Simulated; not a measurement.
**Bands by layer and vacuum level of monolayer ScCl3**

How far below the vacuum do the levels of monolayer ScCl3 lie, and where along the normal do they sit?

Main program and level: unnamed code; DFT, PBEsol, plane-wave PAW, default files, scalar-relativistic.

Most raw output is cut from this account.

**1. The starting structure**

The cell holds 8 atoms: 6 Cl and 2 Sc. Cell: a = 6.384 Å, b = 6.384 Å, c = 17.916 Å, α = 90.0°, β = 90.0°, γ = 120.0°. It derives from ScCl3. How the cell was made: sheets cut from a layered crystal; 1 sheet. Regions: L1, 3 atoms (3 Cl); L2, 2 atoms (2 Sc); L3, 3 atoms (3 Cl). Vacuum lies along c.

Coordinates:

```cif
data_structure
_symmetry_space_group_name_H-M 'P 1'
_symmetry_Int_Tables_number 1
_cell_length_a 6.3840
_cell_length_b 6.3840
_cell_length_c 17.9159
_cell_angle_alpha 90.000
_cell_angle_beta 90.000
_cell_angle_gamma 120.000
_cell_volume 632.35
loop_
_atom_site_label
_atom_site_type_symbol
_atom_site_fract_x
_atom_site_fract_y
_atom_site_fract_z
_atom_site_occupancy
Cl1 Cl 0.99997 0.33333 0.58138 1
Cl2 Cl 0.33337 0.00003 0.58138 1
Cl3 Cl 0.66667 0.66663 0.58138 1
Sc4 Sc 0.33333 0.66667 0.50003 1
Sc5 Sc 0.00000 0.00000 0.49997 1
Cl6 Cl 0.33337 0.33333 0.41862 1
Cl7 Cl 0.99997 0.66663 0.41862 1
Cl8 Cl 0.66667 0.00003 0.41862 1
```

**2. Relaxing the atoms**

The cut or typed positions aren't at rest, and spectra shift with geometry, so the relaxation comes first. A dispersion term is on.

input.yaml

```yaml
crystal:
  lattice:
    - [6.384, 0.0, 0.0]
    - [-3.192, 5.528706178, 0.0]
    - [0.0, 0.0, 17.91592]
  atoms:
    - { symbol: Cl, position: [0.999966667, 0.333333333, 0.581377903] }
    - { symbol: Cl, position: [0.333366667, 3.3333e-05, 0.581377903] }
    - { symbol: Cl, position: [0.666666667, 0.666633333, 0.581377903] }
    - { symbol: Sc, position: [0.333333333, 0.666666667, 0.50003308] }
    - { symbol: Sc, position: [0.0, 0.0, 0.49996692] }
    - { symbol: Cl, position: [0.333366667, 0.333333333, 0.418622097] }
    - { symbol: Cl, position: [0.999966667, 0.666633333, 0.418622097] }
    - { symbol: Cl, position: [0.666666667, 3.3333e-05, 0.418622097] }
kpoints:
  mp_grid: { grid: [3, 3, 1] }
scf:
  occupations: { method: fermi_dirac, width: 0.02 }
  n_extra_bands: 8
hamiltonian:
  xc: pbesol
  pseudopotentials: { kind: paw }
  dispersion: d3bj
output:
  forces: true
  write_potential: true
  volumetric_format: []
relax:
  f_tol: 0.03
  max_steps: 45
```

Command:

```sh
$ dft run input.yaml --threads 4 --pin off --max-ram 8192MiB --backend cpu --events-out ev --progress --plain --runs-dir out
```

Run time: 4.9 s. Hardware: 4 threads of AMD EPYC 7B13 (Zen 3), shared host; peak memory 0.91 GiB; 18 s of CPU time.

Relaxation path:

| step | energy less that of the first step (eV) | largest force component (eV/Å) |
| --- | --- | --- |
| 1 | 0.0000 | 0.8241 |
| 2 | -0.5127 | 0.3781 |
| 3 | -0.5758 | 0.0351 |
| 4 | -0.5768 | 0.0013 |

The run keeps the 6 symmetry operations that it works with, so distortions that break them were not tested.

The atoms that moved most (Å):

| atom | dx | dy | dz | length |
| --- | --- | --- | --- | --- |
| Cl6 | -0.194 | 0.000 | 0.051 | 0.201 |
| Cl3 | -0.097 | 0.168 | -0.051 | 0.201 |
| Cl2 | -0.097 | -0.168 | -0.051 | 0.201 |
| Cl7 | 0.097 | 0.168 | 0.051 | 0.201 |
| Cl8 | 0.097 | -0.168 | 0.051 | 0.201 |
| Cl1 | 0.194 | 0.000 | -0.051 | 0.201 |

Final coordinates:

```cif
data_structure
_symmetry_space_group_name_H-M 'P 1'
_symmetry_Int_Tables_number 1
_cell_length_a 6.3840
_cell_length_b 6.3840
_cell_length_c 17.9159
_cell_angle_alpha 90.000
_cell_angle_beta 90.000
_cell_angle_gamma 120.000
_cell_volume 632.35
loop_
_atom_site_label
_atom_site_type_symbol
_atom_site_fract_x
_atom_site_fract_y
_atom_site_fract_z
_atom_site_occupancy
Cl1 Cl 0.03040 0.33333 0.57852 1
Cl2 Cl 0.30293 0.96960 0.57852 1
Cl3 Cl 0.66667 0.69707 0.57852 1
Sc4 Sc 0.33333 0.66667 0.50001 1
Sc5 Sc 0.00000 0.00000 0.49999 1
Cl6 Cl 0.30293 0.33334 0.42148 1
Cl7 Cl 0.03041 0.69707 0.42148 1
Cl8 Cl 0.66666 0.96959 0.42148 1
```

A gap read on the k-mesh alone can miss the band edges.

Numbers from this step:

| Item | Value |
| --- | --- |
| free energy | -10605.5550 eV |
| Fermi energy | -2.986 eV |
| symmetry operations | 6 |
| gap on the k-mesh | 3.955 eV |
| ionisation potential, upper face | 8.166 eV |
| upper vacuum level less the lowest empty level (Kohn–Sham affinity) | 4.210 eV |
| ionisation potential, lower face | 8.166 eV |

The relaxation ends 72 meV an atom lower, with a largest force component of 0.0013 eV/Å.

**3. Bands by layer**

The main run: bands along the zone's path, the projected DOS and the planar potential.

input.yaml

```yaml
crystal:
  lattice:
    - [6.3840000001, 0.0, 0.0]
    - [-3.1920000001, 5.5287061779, 0.0]
    - [0.0, 0.0, 17.91592]
  atoms:
    - { symbol: Cl, position: [1.0303996214, 0.3333262954, 0.578516558] }
    - { symbol: Cl, position: [0.302926674, -0.0303996214, 0.578516558] }
    - { symbol: Cl, position: [0.6666737046, 0.697073326, 0.578516558] }
    - { symbol: Sc, position: [0.3333333333, 0.6666666667, 0.5000133508] }
    - { symbol: Sc, position: [0.0, 0.0, 0.4999866492] }
    - { symbol: Cl, position: [0.3029337119, 0.3333403712, 0.421483442] }
    - { symbol: Cl, position: [1.0304066593, 0.6970662881, 0.421483442] }
    - { symbol: Cl, position: [0.6666596288, -0.0304066593, 0.421483442] }
kpoints:
  mp_grid: { grid: [6, 6, 1] }
scf:
  occupations: { method: fermi_dirac, width: 0.02 }
  n_extra_bands: 13
hamiltonian:
  xc: pbesol
  pseudopotentials: { kind: paw }
output:
  forces: true
  write_potential: true
  volumetric_format: []
  efg: { contact_densities: true }
  dos:
    projected: true
    de: 0.05
    e_range: [-30, 12]
    method: { smearing: { sigma: 0.12, scheme: gaussian } }
  eigenstates:
    kpoints:
      - [0.33333333, 0.33333333, 0.0]
      - [0.31666667, 0.31666667, 0.0]
      - [0.3, 0.3, 0.0]
      - [0.28333333, 0.28333333, 0.0]
      - [0.26666667, 0.26666667, 0.0]
      - [0.25, 0.25, 0.0]
      # [... 40 more points ...]
      - [0.36666667, 0.26666667, 0.0]
      - [0.35, 0.3, 0.0]
    e_range: [-8.0, 6.0]
    unfold:
      supercell_matrix: [[1, 0, 0], [0, 1, 0], [0, 0, 1]]
      layers:
        axis: 3
        edges: [0.198218, 0.441109, 0.46651, 0.53349, 0.558891, 0.801781]
```

Run time: 17 s. Hardware: 4 threads; peak memory 1.5 GiB.

Numbers from this step:

```yaml
free_energy: -10604.6395 eV
fermi_energy: -2.989 eV
gap_on_the_k_mesh: 3.942 eV
zero_of_energy: valence-band maximum
share_of_occupied_states_in_no_projected_shell: 0.0037 of the occupied states in the window
ionisation_potential_upper_face: 8.153 eV
upper_vacuum_level_less_the_lowest_empty_level_kohn_sham_affinity: 4.212 eV
ionisation_potential_lower_face: 8.153 eV
```

A(k,E), total over k along the path and E. Zero: valence-band maximum.

Values in eV⁻¹, 12 rows by 16 columns, each cell a mean:
```
3.04 3.04 3.04 3.01 2.95 2.91 2.87 2.89 2.93 2.99 3.04 3.06 3.08 3.07 3.05 3.04
3.48 3.53 3.63 3.79 3.97 4.11 4.18 4.15 4.04 3.87 3.71 3.60 3.56 3.54 3.51 3.48
1.98 1.94 1.86 1.73 1.57 1.43 1.37 1.40 1.50 1.65 1.79 1.88 1.92 1.93 1.96 1.98
0.28 0.28 0.27 0.27 0.26 0.26 0.26 0.26 0.26 0.26 0.27 0.27 0.27 0.28 0.28 0.28
0.25 0.25 0.25 0.25 0.26 0.26 0.26 0.26 0.26 0.26 0.25 0.25 0.25 0.25 0.25 0.25
0.76 0.77 0.78 0.80 0.85 0.94 1.02 0.98 0.89 0.84 0.84 0.85 0.87 0.84 0.79 0.76
6.13 5.92 5.82 5.90 5.75 5.45 5.27 5.35 5.61 5.87 5.85 5.58 5.42 5.56 5.90 6.14
4.70 4.94 5.06 4.96 4.98 5.11 5.19 5.16 5.04 4.93 5.03 5.32 5.49 5.35 4.98 4.70
4.99 4.92 4.81 4.76 4.80 4.87 4.89 4.88 4.83 4.74 4.69 4.66 4.64 4.70 4.87 4.99
0.59 0.62 0.69 0.75 0.78 0.78 0.78 0.78 0.78 0.78 0.77 0.76 0.75 0.71 0.63 0.59
0.17 0.17 0.17 0.17 0.17 0.18 0.18 0.18 0.18 0.17 0.17 0.17 0.17 0.17 0.17 0.17
0.09 0.09 0.09 0.09 0.09 0.09 0.09 0.09 0.09 0.09 0.09 0.09 0.09 0.09 0.09 0.09
```
Columns: k along the path (Å⁻¹) from 0 to 1.55; rows upwards: E (eV) from -5.74 to 6.06.

A(k,E), top over k along the path and E. Zero: valence-band maximum.

Ten even steps from '_' (0.02 eV⁻¹) to '@' (2.39 eV⁻¹), each cell a mean:
```
........::::::::::::::......::::::::::::::::::::::::::::....
____________________________________________________________
____________________________________________________________
............................................................
____________________________________________________________
____________________________________________________________
____________________________________________________________
____________________________________________________________
____________________________________________________________
____________________________________________________________
......................::::::................................
##############%%%%%%%%%%%%%%%%%%%%##########################
@@@@@@%%%%%%%%%%%%##**********####%%@@@@@@%%%%%%%%%%@@@@@@@@
====++******++++++++++++++++++++++++++++**########****++====
%%%%%%######%%%%%%%%%%%%%%%%%%%%%%%%%%%%##########%%%%%%%%%%
######************************************************######
::::::::::::::::::::::::::::::::::::::::::::::::::::::::::::
____________________________________________________________
____________________________________________________________
____________________________________________________________
____________________________________________________________
____________________________________________________________
```
Columns: k along the path (Å⁻¹) from 0 to 1.55; rows upwards: E (eV) from -5.74 to 6.06.

A(k,E), middle over k along the path and E. Zero: valence-band maximum.

Ten even steps from '0' (0.01 eV⁻¹) to '9' (3.82 eV⁻¹), each cell a mean:
```
777777777777777777777777777777
222222221111111112222222222222
666665555554445555556666666666
777777889999999998887777777777
332222222111111112222222223333
000000000000000000000000000000
000000000000000000000000000000
000000000000000000000000000000
000000000000000000000000000000
000000000000000000000000000000
000000000000000000000000000000
111111111111111111111111111111
111111111111111111111111111111
111111111111111111111111111111
222222222222222222222222222222
222222222222222222222222222222
000000000000000000000000000000
000000000000000000000000000000
000000000000000000000000000000
000000000000000000000000000000
000000000000000000000000000000
000000000000000000000000000000
```
Columns: k along the path (Å⁻¹) from 0 to 1.55; rows upwards: E (eV) from -5.74 to 6.06.

Peaks of A(k,E) at the labelled points: for each region the eleven nearest the zero at most, each over 6 % of that point's highest, and the highest may be left out; weight and spread sum the levels within three half widths or 0.3 eV, so near peaks share levels. Peaks of the spectral function, the first 40 of 64 rows:

| point | weight on | E (eV) | A (1/eV) | weight near the peak | rms spread of levels (eV) |
| --- | --- | --- | --- | --- | --- |
| K | total | -2.06 | 6.952 | 9 | 0.303 |
| K | total | -1.76 | 7.367 | 7 | 0.204 |
| K | total | -0.44 | 8.089 | 9 | 0.259 |
| K | total | 3.96 | 4.213 | 4 | 0.202 |
| K | total | 4.36 | 4.49 | 6 | 0.309 |
| K | total | 4.66 | 4.438 | 4 | 0.183 |
| K | total | 5.9 | 6.067 | 4 | 0.062 |
| K | top | -2.06 | 2.203 | 2.826 | 0.304 |
| K | top | -1.74 | 2.288 | 2.18 | 0.203 |
| K | top | -0.44 | 2.829 | 3.105 | 0.253 |
| K | top | 3.96 | 0.471 | 0.374 | 0.175 |
| K | top | 4.66 | 0.311 | 0.265 | 0.198 |
| K | top | 5.92 | 0.673 | 0.45 | 0.065 |
| K | middle | -2.08 | 1.152 | 1.526 | 0.299 |
| K | middle | -1.76 | 1.276 | 1.209 | 0.205 |
| K | middle | -0.58 | 0.832 | 0.941 | 0.282 |
| K | middle | 3.98 | 2.468 | 2.565 | 0.204 |
| K | middle | 4.38 | 3.14 | 3.983 | 0.299 |
| K | middle | 4.66 | 3.118 | 2.878 | 0.179 |
| K | middle | 5.9 | 3.757 | 2.47 | 0.061 |
| Γ | total | -2 | 8.175 | 8 | 0.261 |
| Γ | total | -1.7 | 6.812 | 7 | 0.185 |
| Γ | total | -1 | 5.922 | 4 | 0.241 |
| Γ | total | -0.16 | 6.802 | 6 | 0.171 |
| Γ | total | 4.3 | 7.96 | 6 | 0.108 |
| Γ | total | 5.98 | 6.608 | 4 | 0.002 |
| Γ | top | -2 | 2.649 | 2.529 | 0.248 |
| Γ | top | -1.7 | 2.21 | 2.267 | 0.182 |
| Γ | top | -1 | 1.821 | 1.302 | 0.258 |
| Γ | top | -0.16 | 2.39 | 2.149 | 0.174 |
| Γ | top | 4.3 | 0.662 | 0.474 | 0.104 |
| Γ | top | 5.98 | 0.747 | 0.439 | 0.002 |
| Γ | middle | -2.42 | 0.755 | 0.958 | 0.254 |
| Γ | middle | -2.02 | 1.217 | 1.343 | 0.305 |
| Γ | middle | -1.64 | 1.061 | 1.139 | 0.283 |
| Γ | middle | -0.98 | 1.033 | 0.725 | 0.247 |
| Γ | middle | -0.22 | 0.654 | 0.481 | 0.148 |
| Γ | middle | 4.3 | 5.164 | 4.001 | 0.111 |
| Γ | middle | 5.98 | 4.164 | 2.55 | 0.002 |
| M | total | -2.72 | 2.638 | 3 | 0.26 |

The DOS has structure finer than the step of the table below, so its rows give means over 1 eV, whole bins alone (the curve runs from -28.0 to 7.88 eV). Peaks (eV: height): total -26.4: 46.4, -12.7: 34.7, -2.0: 22.9, 6.0: 25.0; Cl 3p -2.0: 19.9, -0.2: 19.7, 6.0: 4.91; Cl 3s -12.7: 32.7; Sc 3d -2.0: 2.60, 4.0: 11.5, 4.4: 14.3, 6.0: 17.9; Sc 4s -13.2: 1.03, -2.7: 0.836, 7.3: 0.621, 7.7: 0.633.

* holds the states left over by the projection beside any projected weight of its own. Table of DOS by E, zero at the valence-band maximum; means over each step; values in states/eV/cell:

| E (eV) | total | Cl 3p | Cl 3s | Sc 3d | Sc 4s | Sc 4p* | Sc 3p |
| --- | --- | --- | --- | --- | --- | --- | --- |
| -27 | 1.51 | 0.0135 | 0.00726 | 4.3e-4 | 7.2e-4 | 0 | 1.48 |
| -26 | 10.5 | 0.0899 | 0.0383 | 0.00274 | 0.00491 | 0 | 10.4 |
| -25 | 0 | 0 | 0 | 0 | 0 | 0 | 0 |
| -24 | 0 | 0 | 0 | 0 | 0 | 0 | 0 |
| -23 | 0 | 0 | 0 | 0 | 0 | 0 | 0 |
| -22 | 0 | 0 | 0 | 0 | 0 | 0 | 0 |
| -21 | 0 | 0 | 0 | 0 | 0 | 0 | 0 |
| -20 | 0 | 0 | 0 | 0 | 0 | 0 | 0 |
| -19 | 0 | 0 | 0 | 0 | 0 | 0 | 0 |
| -18 | 0 | 0 | 0 | 0 | 0 | 0 | 0 |
| -17 | 0 | 0 | 0 | 0 | 0 | 0 | 0 |
| -16 | 0 | 0 | 0 | 0 | 0 | 0 | 0 |
| -15 | 0 | 0 | 0 | 0 | 0 | 0 | 0 |
| -14 | 0.0169 | 9.3e-5 | 0.0132 | 2.4e-5 | 0.00362 | 1.1e-5 | 0 |
| -13 | 11.5 | 0.0428 | 10.6 | 0.379 | 0.469 | 0.0553 | 0 |
| -12 | 0.447 | 0.00120 | 0.425 | 0.0167 | 4.4e-4 | 0.00244 | 0 |
| -11 | 0 | 0 | 0 | 0 | 0 | 0 | 0 |
| -10 | 0 | 0 | 0 | 0 | 0 | 0 | 0 |
| -9 | 0 | 0 | 0 | 0 | 0 | 0 | 0 |
| -8 | 0 | 0 | 0 | 0 | 0 | 0 | 0 |
| -7 | 0 | 0 | 0 | 0 | 0 | 0 | 0 |
| -6 | 0 | 0 | 0 | 0 | 0 | 0 | 0 |
| -5 | 0 | 0 | 0 | 0 | 0 | 0 | 0 |
| -4 | 0 | 0 | 0 | 0 | 0 | 0 | 0 |
| -3 | 2.22 | 1.81 | 0.0417 | 0.131 | 0.227 | 0.0145 | 0 |
| -2 | 14.1 | 11.9 | 0.120 | 1.71 | 0.143 | 0.172 | 0 |
| -1 | 10.3 | 9.36 | 0.0618 | 0.743 | 0.0381 | 0.0798 | 0 |
| 0 | 9.43 | 9.16 | 0.0136 | 0.193 | 0.0114 | 0.0536 | 0 |
| 1 | 0 | 0 | 0 | 0 | 0 | 0 | 0 |
| 2 | 0 | 0 | 0 | 0 | 0 | 0 | 0 |
| 3 | 0 | 0 | 0 | 0 | 0 | 0 | 0 |
| 4 | 8.14 | 0.856 | 0.00935 | 7.03 | 0.0250 | 0.216 | 0 |
| 5 | 3.86 | 0.372 | 0.00271 | 3.39 | 0.0237 | 0.0761 | 0 |
| 6 | 8.00 | 1.56 | 0.302 | 5.73 | 0.00921 | 0.397 | 0 |
| 7 | 0.407 | 0.0209 | 0.0453 | 0.00121 | 0.192 | 0.147 | 0 |

Sums over each group's atoms; a table of it gives point samples, which can step over narrow peaks. The DOS of the group by E, zero at the valence-band maximum; values in states/eV:

| E (eV) | layer 1: Cl 3p | layer 3: Cl 3p | layer 1: Cl 3s | layer 3: Cl 3s | layer 2: Sc 3d | layer 2: Sc 4s | layer 2: Sc 3p |
| --- | --- | --- | --- | --- | --- | --- | --- |
| -26 | 0.00472 | 0.00472 | 0.00145 | 0.00145 | 2.9e-4 | 4.8e-4 | 0.0144 |
| -24 | 0 | 0 | 0 | 0 | 0 | 0 | 0 |
| -22 | 0 | 0 | 0 | 0 | 0 | 0 | 0 |
| -20 | 0 | 0 | 0 | 0 | 0 | 0 | 0 |
| -18 | 0 | 0 | 0 | 0 | 0 | 0 | 0 |
| -16 | 0 | 0 | 0 | 0 | 0 | 0 | 0 |
| -14 | 0 | 0 | 0 | 0 | 0 | 0 | 0 |
| -12 | 0 | 0 | 0 | 0 | 0 | 0 | 0 |
| -10 | 0 | 0 | 0 | 0 | 0 | 0 | 0 |
| -8 | 0 | 0 | 0 | 0 | 0 | 0 | 0 |
| -6 | 0 | 0 | 0 | 0 | 0 | 0 | 0 |
| -4 | 0 | 0 | 0 | 0 | 0 | 0 | 0 |
| -2 | 8.30 | 8.30 | 0.0375 | 0.0375 | 2.24 | 0.0366 | 0 |
| 0 | 4.37 | 4.37 | 0.00372 | 0.00372 | 0.137 | 0.00599 | 0 |
| 2 | 0 | 0 | 0 | 0 | 0 | 0 | 0 |
| 4 | 0.564 | 0.564 | 0.00833 | 0.00833 | 9.38 | 0.0415 | 0 |
| 6 | 1.77 | 1.77 | 0.347 | 0.347 | 13.0 | 0.0179 | 0 |

This run's widths, added to any smearing of the DOS itself: Gaussian 0.1 eV, Lorentzian 0.2 eV plus 0.08 an eV of depth. Intensity against binding energy, zero at the valence-band maximum; values in % of the maximum within 13 eV:

| binding energy (eV) | 21.2 eV | 40.8 eV | 600 eV | 1486.7 eV | 9251.7 eV |
| --- | --- | --- | --- | --- | --- |
| 0 | 60.9 | 30.3 | 61.0 | 46.3 | 8.12 |
| 2 | 86.3 | 95.6 | 82.9 | 62.7 | 12.2 |
| 4 | 2.16 | 2.29 | 2.64 | 2.34 | 0.938 |
| 6 | 0.551 | 0.863 | 1.31 | 1.49 | 1.01 |
| 8 | 0.255 | 0.913 | 1.61 | 2.20 | 1.86 |
| 10 | 0.147 | 2.09 | 3.66 | 5.50 | 5.19 |
| 12 | - | 17.2 | 28.2 | 44.7 | 44.5 |
| 14 | - | 8.61 | 14.9 | 23.5 | 23.1 |
| 16 | - | 1.48 | 3.26 | 4.62 | 4.00 |
| 18 | - | 0.593 | 2.23 | 2.70 | 1.76 |
| 20 | - | 0.321 | 2.69 | 2.84 | 1.26 |
| 22 | - | 0.203 | 4.79 | 4.69 | 1.46 |
| 24 | - | 0.141 | 13.4 | 12.7 | 3.21 |
| 26 | - | - | 61.9 | 58.2 | 13.7 |
| 28 | - | - | - | - | - |

Maxima picked by a test of local sharpness, so broad peaks and shoulders can be missing; peaks within 0.45 eV of a curve's cut are left out. Valence peaks, by row:

| photon energy (eV) | binding energy (eV) | height (% of the maximum within 13 eV) | main shell | its share (%) |
| --- | --- | --- | --- | --- |
| 21.2 | 1.94 | 87.55 | Cl 3p | 89.6 |
| 21.2 | 0.2405 | 100 | Cl 3p | 97.86 |
| 40.8 | 12.74 | 38.41 | Cl 3s | 77.58 |
| 40.8 | 1.841 | 100 | Sc 3d | 72.05 |
| 40.8 | 0.8905 | 56.35 | Sc 3d | 57.83 |
| 40.8 | 0.6405 | 55.62 | Cl 3p | 51.85 |
| 600 | 26.39 | 68.16 | Sc 3p | 99.29 |
| 600 | 12.74 | 62.81 | Cl 3s | 97.74 |
| 600 | 1.94 | 83.89 | Cl 3p | 94.09 |
| 600 | 0.2405 | 100 | Cl 3p | 98.47 |
| 1487 | 26.39 | 64.08 | Sc 3p | 99.05 |
| 1487 | 12.74 | 100 | Cl 3s | 98.7 |
| 1487 | 1.94 | 63.27 | Cl 3p | 94.4 |
| 1487 | 0.2405 | 75.85 | Cl 3p | 98.24 |
| 9252 | 26.39 | 15.11 | Sc 3p | 96.8 |
| 9252 | 12.74 | 100 | Cl 3s | 99.19 |
| 9252 | 1.99 | 12.27 | Cl 3p | 80.26 |
| 9252 | 0.2905 | 13.3 | Cl 3p | 92.29 |

From the valence-band maximum. Planar mean, electrostatic potential against z:

| z (Å) | planar mean, electrostatic potential (eV) |
| --- | --- |
| 0 | 8.15 |
| 1 | 8.15 |
| 2 | 8.15 |
| 3 | 8.15 |
| 4 | 8.15 |
| 5 | 8.15 |
| 6 | 7.96 |
| 7 | 2.24 |
| 8 | -1.62 |
| 9 | -2.65 |
| 10 | -2.17 |
| 11 | 3.45 |
| 12 | 8.01 |
| 13 | 8.15 |
| 14 | 8.15 |
| 15 | 8.15 |
| 16 | 8.15 |
| 17 | 8.15 |

The intensity has structure finer than the step of the table below, so its rows give means over 2 eV, whole bins alone (the curve runs from -28.0 to 1.38 eV). Peaks (eV: height): Cl K-beta -0.4: 99.9; Cl K-beta, E along x -1.8: 87.4, -0.4: 95.9; Cl K-beta, E along y -1.8: 87.4, -0.4: 95.9; Cl K-beta, E along z -0.5: 109; Cl L2,3 -12.7: 99.8.

Shapes are the site's partial DOS without matrix elements, which overweights lines from ligand s bands. Table of intensity by emission energy less the core level's binding energy, zero at the valence-band maximum; means over each step; values in % of the unpolarised maximum:

| emission energy less the core level's binding energy (eV) | Cl K-beta | Cl K-beta, E along x | Cl K-beta, E along y | Cl K-beta, E along z | Cl L2,3 | Sc L-alpha |
| --- | --- | --- | --- | --- | --- | --- |
| -26 | 0.241 | 0.246 | 0.246 | 0.233 | 0.382 | 0.0795 |
| -24 | 0.130 | 0.132 | 0.132 | 0.127 | 0.326 | 0.0627 |
| -22 | 0.104 | 0.105 | 0.105 | 0.103 | 0.429 | 0.0756 |
| -20 | 0.113 | 0.113 | 0.113 | 0.112 | 0.686 | 0.111 |
| -18 | 0.137 | 0.136 | 0.136 | 0.137 | 1.32 | 0.195 |
| -16 | 0.179 | 0.177 | 0.177 | 0.183 | 3.65 | 0.480 |
| -14 | 0.290 | 0.274 | 0.274 | 0.321 | 30.3 | 3.31 |
| -12 | 0.399 | 0.382 | 0.382 | 0.434 | 51.0 | 6.20 |
| -10 | 0.494 | 0.496 | 0.496 | 0.491 | 5.08 | 0.794 |
| -8 | 0.836 | 0.846 | 0.846 | 0.815 | 1.60 | 0.426 |
| -6 | 1.83 | 1.86 | 1.86 | 1.75 | 0.787 | 0.599 |
| -4 | 8.59 | 9.08 | 9.08 | 7.60 | 0.562 | 2.89 |
| -2 | 66.3 | 67.6 | 67.6 | 63.7 | 1.83 | 57.9 |
| 0 | 60.6 | 58.4 | 58.4 | 64.9 | 0.659 | 17.9 |

(Part 1 of 2 ends here.)

[Logs are printed without paths, hosts, clocks, repeated set-up lines and the standing remarks that a program may print on its own settings, such as how far it seeks lower states.]

[Hosts, paths, dates, database ids (printed as entryN), source tags and the programs' standing remarks are cut or masked in the printed files.]

[Maps of the electrostatic potential energy from the program leave out the sawtooth potential of an applied field or a dipole correction, so their vacuum need not be flat; work functions include it.]
